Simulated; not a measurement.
**The interstitial Li_i (void) in SiO2 (P3_121) at charge 0**

How does the lattice of SiO2 (P3_121) respond to Li_i (void) at charge 0, and which states lie at the filling edge? The model is a cell of 72 host atoms with 1 Li put in.

Calculated with an electronic-structure code; plane-wave PAW DFT, r2SCAN; relaxation and single points of a defect supercell.

### Step 1. Set-up

The cell holds 73 atoms: 24 Si, 48 O and 1 Li. Its edges and angles: a = 9.842 Å, b = 9.842 Å, c = 10.833 Å, α = 90.0°, β = 90.0°, γ = 120.0°. It derives from SiO2 (space group P3_121). Nearest the centre at fractional (1.000, 0.173, 0.083): Li73 at 0.00 Å, O54 at 2.26 Å, O6 at 2.26 Å, O59 at 2.27 Å, O7 at 2.27 Å, O13 at 2.39 Å, O44 at 2.39 Å, Si1 at 2.47 Å.

Screening for the image-charge correction: ε∞ = (2.49, 2.49, 2.52), ε0 = (4.64, 4.64, 4.86), computed on the host (DFPT, PBEsol, on the r2SCAN cell), and a cell off the functional's own equilibrium shifts the ionic part.

The cell's shortest repeat is 9.8 Å.

The run is spin-polarised, with the moment locked to 1 μB.

### Step 2. Geometry, r2SCAN

Random displacements of about 0.05 Å break the site symmetry at the start, so that the relaxation can reach a distorted minimum if there is one. Forces are taken at one point at (¼, ¼, ¼). The electron count is odd, so at least one spin is unpaired; this run locks the moment at 1 μB.

The input, q0_M1.relax/input.yaml:

```yaml
crystal:
  lattice:
    - [9.84220413, 0.0, 0.0]
    - [-4.92110207, 8.52359881, 0.0]
    - [0.0, 0.0, 10.83306953]
  atoms:
    - { symbol: Si, position: [0.26551436, 0.26551436, 0.0] }
    - { symbol: Si, position: [0.0, 0.23448564, 0.33333333] }
    - { symbol: Si, position: [0.23448564, 0.0, 0.16666667] }
    - { symbol: O, position: [0.13451903, 0.2066065, 0.39229212] }
    - { symbol: O, position: [0.2933935, 0.42791253, 0.05895878] }
    - { symbol: O, position: [0.07208747, 0.36548097, 0.22562545] }
    - { symbol: O, position: [0.2066065, 0.13451903, 0.10770788] }
    - { symbol: O, position: [0.36548097, 0.07208747, 0.27437455] }
    - { symbol: O, position: [0.42791253, 0.2933935, 0.44104122] }
    - { symbol: Si, position: [0.26551436, 0.26551436, 0.5] }
    - { symbol: Si, position: [0.0, 0.23448564, 0.83333333] }
    - { symbol: Si, position: [0.23448564, 0.0, 0.66666667] }
    - { symbol: O, position: [0.13451903, 0.2066065, 0.89229212] }
    - { symbol: O, position: [0.2933935, 0.42791253, 0.55895878] }
    - { symbol: O, position: [0.07208747, 0.36548097, 0.72562545] }
    - { symbol: O, position: [0.2066065, 0.13451903, 0.60770788] }
    - { symbol: O, position: [0.36548097, 0.07208747, 0.77437455] }
    - { symbol: O, position: [0.42791253, 0.2933935, 0.94104122] }
    - { symbol: Si, position: [0.26551436, 0.76551436, 0.0] }
    - { symbol: Si, position: [0.0, 0.73448564, 0.33333333] }
    - { symbol: Si, position: [0.23448564, 0.5, 0.16666667] }
    - { symbol: O, position: [0.13451903, 0.7066065, 0.39229212] }
    - { symbol: O, position: [0.2933935, 0.92791253, 0.05895878] }
    - { symbol: O, position: [0.07208747, 0.86548097, 0.22562545] }
    - { symbol: O, position: [0.2066065, 0.63451903, 0.10770788] }
    - { symbol: O, position: [0.36548097, 0.57208747, 0.27437455] }
    - { symbol: O, position: [0.42791253, 0.7933935, 0.44104122] }
    - { symbol: Si, position: [0.26551436, 0.76551436, 0.5] }
    - { symbol: Si, position: [0.0, 0.73448564, 0.83333333] }
    - { symbol: Si, position: [0.23448564, 0.5, 0.66666667] }
    - { symbol: O, position: [0.13451903, 0.7066065, 0.89229212] }
    - { symbol: O, position: [0.2933935, 0.92791253, 0.55895878] }
    - { symbol: O, position: [0.07208747, 0.86548097, 0.72562545] }
    - { symbol: O, position: [0.2066065, 0.63451903, 0.60770788] }
    - { symbol: O, position: [0.36548097, 0.57208747, 0.77437455] }
    - { symbol: O, position: [0.42791253, 0.7933935, 0.94104122] }
    - { symbol: Si, position: [0.76551436, 0.26551436, 0.0] }
    - { symbol: Si, position: [0.5, 0.23448564, 0.33333333] }
    - { symbol: Si, position: [0.73448564, 0.0, 0.16666667] }
    - { symbol: O, position: [0.63451903, 0.2066065, 0.39229212] }
    - { symbol: O, position: [0.7933935, 0.42791253, 0.05895878] }
    - { symbol: O, position: [0.57208747, 0.36548097, 0.22562545] }
    - { symbol: O, position: [0.7066065, 0.13451903, 0.10770788] }
    - { symbol: O, position: [0.86548097, 0.07208747, 0.27437455] }
    - { symbol: O, position: [0.92791253, 0.2933935, 0.44104122] }
    - { symbol: Si, position: [0.76551436, 0.26551436, 0.5] }
    - { symbol: Si, position: [0.5, 0.23448564, 0.83333333] }
    - { symbol: Si, position: [0.73448564, 0.0, 0.66666667] }
    - { symbol: O, position: [0.63451903, 0.2066065, 0.89229212] }
    - { symbol: O, position: [0.7933935, 0.42791253, 0.55895878] }
    - { symbol: O, position: [0.57208747, 0.36548097, 0.72562545] }
    - { symbol: O, position: [0.7066065, 0.13451903, 0.60770788] }
    - { symbol: O, position: [0.86548097, 0.07208747, 0.77437455] }
    - { symbol: O, position: [0.92791253, 0.2933935, 0.94104122] }
    - { symbol: Si, position: [0.76551436, 0.76551436, 0.0] }
    - { symbol: Si, position: [0.5, 0.73448564, 0.33333333] }
    - { symbol: Si, position: [0.73448564, 0.5, 0.16666667] }
    - { symbol: O, position: [0.63451903, 0.7066065, 0.39229212] }
    - { symbol: O, position: [0.7933935, 0.92791253, 0.05895878] }
    - { symbol: O, position: [0.57208747, 0.86548097, 0.22562545] }
    - { symbol: O, position: [0.7066065, 0.63451903, 0.10770788] }
    - { symbol: O, position: [0.86548097, 0.57208747, 0.27437455] }
    - { symbol: O, position: [0.92791253, 0.7933935, 0.44104122] }
    - { symbol: Si, position: [0.76551436, 0.76551436, 0.5] }
    - { symbol: Si, position: [0.5, 0.73448564, 0.83333333] }
    - { symbol: Si, position: [0.73448564, 0.5, 0.66666667] }
    - { symbol: O, position: [0.63451903, 0.7066065, 0.89229212] }
    - { symbol: O, position: [0.7933935, 0.92791253, 0.55895878] }
    - { symbol: O, position: [0.57208747, 0.86548097, 0.72562545] }
    - { symbol: O, position: [0.7066065, 0.63451903, 0.60770788] }
    - { symbol: O, position: [0.86548097, 0.57208747, 0.77437455] }
    - { symbol: O, position: [0.92791253, 0.7933935, 0.94104122] }
    - { symbol: Li, position: [1.0, 0.173454, 0.083333] }
  host:
    repeats: [2, 2, 2]
    atoms:
      - { symbol: Si, position: [0.53102872, 0.53102872, 0.0] }
      - { symbol: Si, position: [0.0, 0.46897128, 0.66666667] }
      # ... 7 more atoms of the perfect host
basis:
  ecutwfc: 500
  xc_grid: 2
hamiltonian:
  xc: r2scan
  pseudopotentials: { kind: paw, paw: { folder: soft_1 } }
kpoints:
  mp_grid: { grid: [1, 1, 1], shift: [0.25, 0.25, 0.25] }
magnetization:
  spin_polarized: true
  initial_magnetization: 1
  spin_locking: { lock_magnetization: hard }
scf:
  occupations: { method: fixed }
  max_iter: 100
output:
  forces: true
  charged_corrections:
    epsilon: [2.49, 2.49, 2.52]
    static_epsilon: [4.64, 4.64, 4.86]
    defect_position: [1.0, 0.173454, 0.083333]
relax:
  f_tol: 0.02
  max_steps: 80
  random_displacement: { amplitude: 0.05, seed: 9738 }
checkpoint:
  write: "../q0_M1.relax.run"
  compress: false
  write_wavefunctions: true
  write_every: 100000
```

Launch:

```sh
$ dft run input.yaml --threads 4 --pin off --max-ram 7536MiB --backend cpu --events-out ev --progress --plain --runs-dir out
```

Numbers of over 12 decimals in the logs are rounded to 6 here.

What it wrote:

```text
[... repeated set-up lines and file paths are left out, and long positions are rounded to six places ...]
Warning: This run holds its total moment fixed (magnetization.spin_locking.lock_magnetization: hard) and mixes its density by anderson or broyden (scf.mixing.algorithm, typed or taken by auto). [...]
Engine: dft, x86_64-unknown-linux-gnu
Pseudopotentials: kind: paw
Pseudopotential: Si, paw, valence charge 4, recommended cutoff 500 eV (meta_gga), soft_1/Si.paw
Pseudopotential: O, paw, valence charge 6, recommended cutoff 500 eV (meta_gga), soft_1/O.paw
Pseudopotential: Li, paw, valence charge 3, recommended cutoff 500 eV (meta_gga), soft_1/Li.paw
Functional definition: r2SCAN
  parameter k0 = 0.174
  parameter k1 = 0.065
  parameter a1 = 4.9479
  exchange = r2scan_x(k0 = k0, k1 = k1, a1 = a1)
  correlation = r2scan_c
Crystal: 73 atoms, lattice volume = 908.797 Å³
Basis set: ecut = 500 eV, 23025 PW (Γ), exchange–correlation on 144×144×160 points (8 copies of the dense FFT grid, shifted against one another)
Bands: 267, of which v1, the nominal top of the filled ones, is band 194 counted from 1 (193 counted from 0)
Symmetry: 1 space group operations
k-points: 1
Non-local potential: Si, projectors of the file, l = 0: 2, l = 1: 2, l = 2: 1
Non-local potential: O, projectors of the file, l = 0: 2, l = 1: 2, l = 2: 1
Non-local potential: Li, projectors of the file, l = 0: 3, l = 1: 2, l = 2: 1
PAW form: soft (Blöchl's): semilocal exchange-correlation on the pseudo side does not see the compensation charge
PAW frozen core: Si, regenerated for the run's functional (the file was generated under x = pbe(κ = 0.804, μ = 0.219515), c = pbe(β = 0.066725))
PAW frozen core: O, regenerated for the run's functional (the file was generated under x = pbe(κ = 0.804, μ = 0.219515), c = pbe(β = 0.066725))
PAW one-centre angular grid: Si, 302 points (default); XC on 160 Gauss nodes
PAW one-centre angular grid: O, 302 points (default); XC on 160 Gauss nodes
PAW one-centre angular grid: Li, 302 points (default); XC on 295 of its mesh's 2161 points in the sphere
Initial density: superposition of atomic densities (chi_scale 0.1, normalization cell, long waves kept (reshape's long-wave potential 0.25 eV rms))
Starting moments: Σ|m| = 1 μB on 73 of 73 sites
Initial wavefunctions: pseudopotential atomic-orbital guess
Functional: x = r2scan, c = r2scan; τ floored in thin density (d = 2e-4 eV/Å³)
SCF iter   1: F=—  HF=-42950.144915 eV  |F-HF|=—  |Δ(HF+E_count)|=         —  Δρ=6.55e-2 (↑6.49e-2 ↓6.55e-2)  dr2=1.41e2  dr2_τ=4.13e0  dr2_m=3.69e-2  M=1.000 μB ∫|m|=1.006 μB  β_m=1.20  ethr=3.10e-3  ⟨swp⟩=5.0  Hψ=1750  notcnv=0  defer=140
preconditioner: auto → Resta (q_TF=auto, 2.366 Å⁻¹)  ε∞=2.9  [insulator: Δε(μ)=0.448 eV  Ē_g=15.241 eV  n_scr=212 (ndim 8)  ℏωp=20.9 eV  f_vac=0.003  ε∞_Penn≈2.9]
spin=Collinear: Resta preconditioning applied to the charge; magnetization (m = ρ↑ − ρ↓) channel mixes plain (no charge-response kernel on spin).
SCF iter   2: F=—  HF=-42923.067647 eV  |F-HF|=—  |Δ(HF+E_count)|=    2.71e1  Δρ=3.25e-2 (↑3.25e-2 ↓3.23e-2)  dr2=3.71e1  dr2_τ=4.17e-1  dr2_m=1.07e-2  M=1.000 μB ∫|m|=1.067 μB  β_m=1.20  ethr=3.10e-3  ⟨swp⟩=3.0  Hψ=949  notcnv=0  defer=142  κ⁻¹=1.0e0(r=1)
SCF iter   3: F=—  HF=-42919.859470 eV  |F-HF|=—  |Δ(HF+E_count)|=    3.21e0  Δρ=1.63e-2 (↑1.62e-2 ↓1.63e-2)  dr2=5.34e0  dr2_τ=1.38e-1  dr2_m=5.77e-3  M=1.000 μB ∫|m|=1.120 μB  β_m=1.20  ethr=3.10e-3  ⟨swp⟩=3.0  Hψ=1134  notcnv=0  defer=141  κ⁻¹=5.3e-2(r=2)
SCF iter   4: F=—  HF=-42920.834857 eV  |F-HF|=—  |Δ(HF+E_count)|=   9.75e-1  Δρ=1.05e-2 (↑1.05e-2 ↓1.03e-2)  dr2=1.69e0  dr2_τ=4.02e-2  dr2_m=3.43e-2  M=1.000 μB ∫|m|=1.098 μB  β_m=1.20  ethr=1.38e-3  ⟨swp⟩=3.5  Hψ=598  notcnv=0  defer=143  κ⁻¹=1.7e-2(r=3)
SCF iter   5: F=—  HF=-42921.095644 eV  |F-HF|=—  |Δ(HF+E_count)|=   2.61e-1  Δρ=5.85e-3 (↑5.79e-3 ↓5.85e-3)  dr2=8.09e-1  dr2_τ=1.22e-2  dr2_m=1.39e-3  M=1.000 μB ∫|m|=1.045 μB  β_m=1.20  ethr=4.36e-4  ⟨swp⟩=3.5  Hψ=876  notcnv=0  defer=141  κ⁻¹=2.8e-3(r=4)
SCF iter   6: F=—  HF=-42921.158885 eV  |F-HF|=—  |Δ(HF+E_count)|=   6.32e-2  Δρ=1.86e-3 (↑1.80e-3 ↓1.86e-3)  dr2=6.17e-2  dr2_τ=1.82e-3  dr2_m=4.86e-3  M=1.000 μB ∫|m|=1.042 μB  β_m=1.20  ethr=2.09e-4  ⟨swp⟩=4.0  Hψ=822  notcnv=0  defer=143  κ⁻¹=1.0e-3(r=5)
SCF iter   7: F=—  HF=-42921.196442 eV  |F-HF|=—  |Δ(HF+E_count)|=   3.76e-2  Δρ=9.52e-4 (↑9.52e-4 ↓7.90e-4)  dr2=2.39e-2  dr2_τ=3.86e-4  dr2_m=5.57e-4  M=1.000 μB ∫|m|=1.044 μB  β_m=1.20  ethr=1.59e-5  ⟨swp⟩=4.0  Hψ=873  notcnv=0  defer=143  κ⁻¹=2.1e-4(r=6)
SCF iter   8: F=—  HF=-42921.199450 eV  |F-HF|=—  |Δ(HF+E_count)|=   3.01e-3  Δρ=4.66e-4 (↑4.22e-4 ↓4.66e-4)  dr2=5.99e-3  dr2_τ=1.11e-4  dr2_m=5.89e-5  M=1.000 μB ∫|m|=1.045 μB  β_m=1.20  ethr=6.17e-6  ⟨swp⟩=3.5  Hψ=741  notcnv=0  defer=143  κ⁻¹=6.4e-5(r=7)
SCF iter   9: F=—  HF=-42921.203174 eV  |F-HF|=—  |Δ(HF+E_count)|=   3.72e-3  Δρ=2.64e-4 (↑2.64e-4 ↓2.40e-4)  dr2=1.47e-3  dr2_τ=3.17e-5  dr2_m=1.78e-5  M=1.000 μB ∫|m|=1.045 μB  β_m=1.20  ethr=1.55e-6  ⟨swp⟩=3.0  Hψ=926  notcnv=0  defer=143  κ⁻¹=8.8e-6(r=8)
[...]
relax step  15: F+E_penalty+E_count = -42925.38263121 eV  Δ(F+E_penalty+E_count) = -3.438e-2 eV  max|allowed force component| = 1.446e-1 eV/Å  Δτ_max = 0.2000 Å  (9 SCF iters, dr2 threshold 4.01e-6 eV, accepted)
relax step  16: F+E_penalty+E_count = -42925.42322168 eV  Δ(F+E_penalty+E_count) = -4.059e-2 eV  max|allowed force component| = 1.339e-1 eV/Å  Δτ_max = 0.1954 Å  (8 SCF iters, dr2 threshold 9.73e-6 eV, accepted)
relax step  17: F+E_penalty+E_count = -42925.45194041 eV  Δ(F+E_penalty+E_count) = -2.872e-2 eV  max|allowed force component| = 1.625e-1 eV/Å  Δτ_max = 0.1903 Å  (8 SCF iters, dr2 threshold 1.54e-5 eV, accepted)
relax step  18: F+E_penalty+E_count = -42925.46162127 eV  Δ(F+E_penalty+E_count) = -9.681e-3 eV  max|allowed force component| = 1.763e-1 eV/Å  Δτ_max = 0.0955 Å  (7 SCF iters, dr2 threshold 2.26e-5 eV, accepted)
relax step  19: F+E_penalty+E_count = -42925.48323489 eV  Δ(F+E_penalty+E_count) = -2.161e-2 eV  max|allowed force component| = 4.148e-2 eV/Å  Δτ_max = 0.0579 Å  (7 SCF iters, dr2 threshold 3.11e-5 eV, accepted)
[...]
relax step  20: F+E_penalty+E_count = -42925.48471666 eV  Δ(F+E_penalty+E_count) = -1.482e-3 eV  max|allowed force component| = 1.981e-2 eV/Å  Δτ_max = 0.0335 Å  (10 SCF iters, accepted)
NSCF: frozen V_eff on 1 k-points
the band table was solved once a step of the walk had ended and its energy, with any forces and stress, was formed, with the checks that follow a solve (2805 applications of the Hamiltonian). They found nothing against the state; [...]
iter 1 solved again at ethr=1.78e-12 eV; its pass at ethr=3.10e-3 eV (dr2=6.90e-9 eV) is discarded
SCF iter   1: F=—  HF=-42925.484717 eV  |F-HF|=—  |Δ(HF+E_count)|=         —  Δρ=6.37e-7 (↑6.26e-7 ↓6.37e-7)  dr2=6.89e-9  dr2_τ=2.51e-10  dr2_m=1.06e-10  M=1.000 μB ∫|m|=1.030 μB  β_m=1.20  ethr=1.78e-12  ⟨swp⟩=2.0  Hψ=1849  notcnv=0
SCF iter   2: F=-42925.484717 eV  HF=-42925.484717 eV  |F-HF|=4.95e-9  |Δ(HF+E_count)|=   1.51e-9  Δρ=4.63e-7 (↑4.59e-7 ↓4.63e-7)  dr2=4.17e-9  dr2_τ=1.37e-10  dr2_m=9.67e-12  M=1.000 μB ∫|m|=1.030 μB  ethr=1.78e-12  ⟨swp⟩=2.5  Hψ=930  notcnv=0
SCF 21 converged in 2 iterations: F = -42925.484717 eV  dr2 = 4.17e-9
NSCF: frozen V_eff on 1 k-points
the band table was solved once a step of the walk had ended and its energy, with any forces and stress, was formed, with the checks that follow a solve (1872 applications of the Hamiltonian). They found nothing against the state; [...]
SCF converged after 2 iterations
Stability not checked: this state was not tested for a lower state beside it, because the mixer in use, unlike msr1, does not test its closes by its own steps (another_mixer; see scf.mixing.algorithm and scf.lower_state_search)
Magnetization: 1.0000 μB (194.0000 up, 193.0000 down)
Absolute magnetization: 1.0296 μB (∫|ρ↑−ρ↓|, with the PAW one-centre terms)
Spin contamination: 0.0001 ħ² per cell (⟨S²⟩ above its minimum at these occupations)
Per-site moments (μB) at R_I (Å): [(0.00189889, 0.662764), (0.00194621, 0.661287), (0.0030109, 0.658832), [... 70 left out ...]
Free energy (F): -42925.484717 eV
Harris-Foulkes:  -42925.484717 eV  (|F-HF|=4.95e-9)
Internal energy: -42925.484717 eV  (E = F + TS)
E sigma→0 (E₀):  -42925.484717 eV
Fermi energy:    9.376147 (↑ 9.376147, ↓ 2.072304) eV
--- Per-component energies (eV) ---
  E_band       = -1991.548966
  E_kinetic    = 9422.939725
  E_local      = -23434.361199  (includes V_loc(G=0)·N_el)
  E_nonlocal   = 2970.213373
  E_hartree    = 8594.569623
  E_xc         = -4732.993682
  E_vxc        = -6239.260498  (∫ρ·V_xc dr)
  E_paw        = -20428.253499  (= ΣΔE_a)
  E_vpaw       = -2289.892075  (= ΣTr[D̂ρ^β])
  E_aug_tail   = 0.013796  (compensation charges beyond the density's cutoff)
  E_vtau       = 389.658759  (kinetic-family band-sum trace: ∫τ·v_τ [+ j·A + Jᵃ·Aᵃ] dr)
  E_ewald      = -15314.245285
  E_core_change = -3.367568  (= ΣΔE_core)
  E_smearing   = -0.000000  (= −TS)
  E_closure    = -0.000000  (closes the sum)
  Σ components = -42925.484717   (vs F -42925.484717, Δ=0.00e0)
--- Forces (eV/Å), atoms counted from 1 ---
  atom   1  Si    -0.01455321    -0.00869672     0.00912973
  atom   2  Si     0.00458584    -0.00433971    -0.00335644
  [... 2 atoms left out ...]
  atom   5  O     -0.00332551     0.00430554    -0.00257093
  atom   6  O     -0.00298716     0.00141732    -0.00243670
  atom   7  O      0.00916830    -0.00226325    -0.00513893
  [... 5 atoms left out ...]
  atom  13  O     -0.00231259     0.00175651    -0.00743201
  [... 25 atoms left out ...]
  atom  39  Si     0.00809975     0.00012463     0.00640280
  [... 4 atoms left out ...]
  atom  44  O     -0.00396329     0.00280818    -0.00279208
  [... 9 atoms left out ...]
  atom  54  O     -0.01021380     0.00208712     0.00188057
  [... 4 atoms left out ...]
  atom  59  O      0.00429368     0.00542098     0.00132012
  [... 13 atoms left out ...]
  atom  73  Li     0.00509717     0.00001178    -0.00138561
  max |Σ_I F_I| component: 8.27e-4 eV/Å
--- Band table (eV) ---
  k-point 0 ↑: bands = ["-41.8435", "-18.1938", "-18.0950", "-17.9817", [... 259 left out ...] "14.9904", "15.0261", "15.1171", "15.1519"]
  k-point 0 ↓: bands = ["-41.8316", "-18.1746", "-18.0747", "-17.9662", [... 259 left out ...] "15.0468", "15.0818", "15.1713", "15.2058"]
--- Relaxed structure (20 steps of the walk, 20 accepted, 0 SCFs on fresh bases) ---
  F+E_penalty+E_count = -42925.48471666 eV   max|allowed force component| = 1.981e-2 eV/Å
  atoms:
    - { symbol: Si, position: [0.267052, 0.267857, -0.001065] }
    - { symbol: Si, position: [6.593934312532079e-5, 0.242975, 0.333256] }
    [... 2 atoms left out ...]
    - { symbol: O, position: [0.293863, 0.427374, 0.061747] }
    - { symbol: O, position: [0.071735, 0.374173, 0.226292] }
    - { symbol: O, position: [0.203833, 0.130628, 0.106609] }
    [... 5 atoms left out ...]
    - { symbol: O, position: [0.133962, 0.206993, 0.893042] }
    [... 25 atoms left out ...]
    - { symbol: Si, position: [0.724166, 0.003374, 0.165314] }
    [... 4 atoms left out ...]
    - { symbol: O, position: [0.871265, 0.080023, 0.264135] }
    [... 9 atoms left out ...]
    - { symbol: O, position: [0.927944, 0.293409, 0.941907] }
    [... 4 atoms left out ...]
    - { symbol: O, position: [0.794070, 0.926670, 0.066040] }
    [... 13 atoms left out ...]
    - { symbol: Li, position: [0.988069, 0.003303, 0.164551] }
```

The job ended after 5.5 min (4 threads of Intel Xeon 6975P-C (Granite Rapids), shared host; peak memory 3.7 GiB).

The steps of the relaxation:

```tsv
step	energy less that of the first step (eV)	largest force component (eV/Å)
1	0.0000	5.4101
2	-2.1028	3.5338
3	-3.7469	0.4475
4	-3.8802	0.2351
5	-3.9001	0.1784
6	-3.9258	0.1634
7	-3.9391	0.0805
8	-3.9455	0.0772
9	-3.9628	0.0719
10	-3.9873	0.1562
11	-4.0240	0.2169
12	-4.0644	0.1770
13	-4.1097	0.1361
14	-4.1438	0.0928
15	-4.1782	0.1446
16	-4.2188	0.1339
17	-4.2475	0.1625
18	-4.2572	0.1763
19	-4.2788	0.0415
20	-4.2803	0.0198
```

The atoms that moved most (Å, from the sites as typed, ahead of the random displacement, the mean shift of all atoms taken out):

```tsv
atom	dx	dy	dz	length
Li73	0.728	-1.460	0.881	1.854
Si3	0.127	0.023	-0.012	0.130
O44	0.026	0.058	-0.110	0.127
Si39	-0.110	0.019	-0.014	0.112
O43	-0.087	-0.009	-0.060	0.106
O60	-0.079	0.048	0.042	0.102
O24	0.000	0.089	-0.013	0.090
O49	0.006	0.042	-0.078	0.088
```

The largest force component ends at 0.0198 eV/Å, within the tolerance of 0.02 eV/Å. The energy fell by 4.28 eV, counted from the randomly displaced start.

Neighbours of Li73 at the end:

```tsv
atom	distance (Å)
O7	1.953
O24	1.954
O59	1.978
O44	1.981
Si3	2.560
Si39	2.598
Si55	2.932
Si2	2.939
O72	2.985
```

[end of part 1 of 2]

[Logs are printed without paths, hosts, clocks, repeated set-up lines and the standing remarks that a program may print on its own settings, such as how far it seeks lower states.]

[Hosts, paths, dates, database ids (printed as entryN), source tags and the programs' standing remarks are cut or masked in the printed files.]

[A defect's name tells the site on which it was built; relaxed atoms can leave that site.]

[For some hosts the program warned that the k-mesh of the response run may be too coarse for force constants and the static dielectric constant; such warnings are not shown here.]
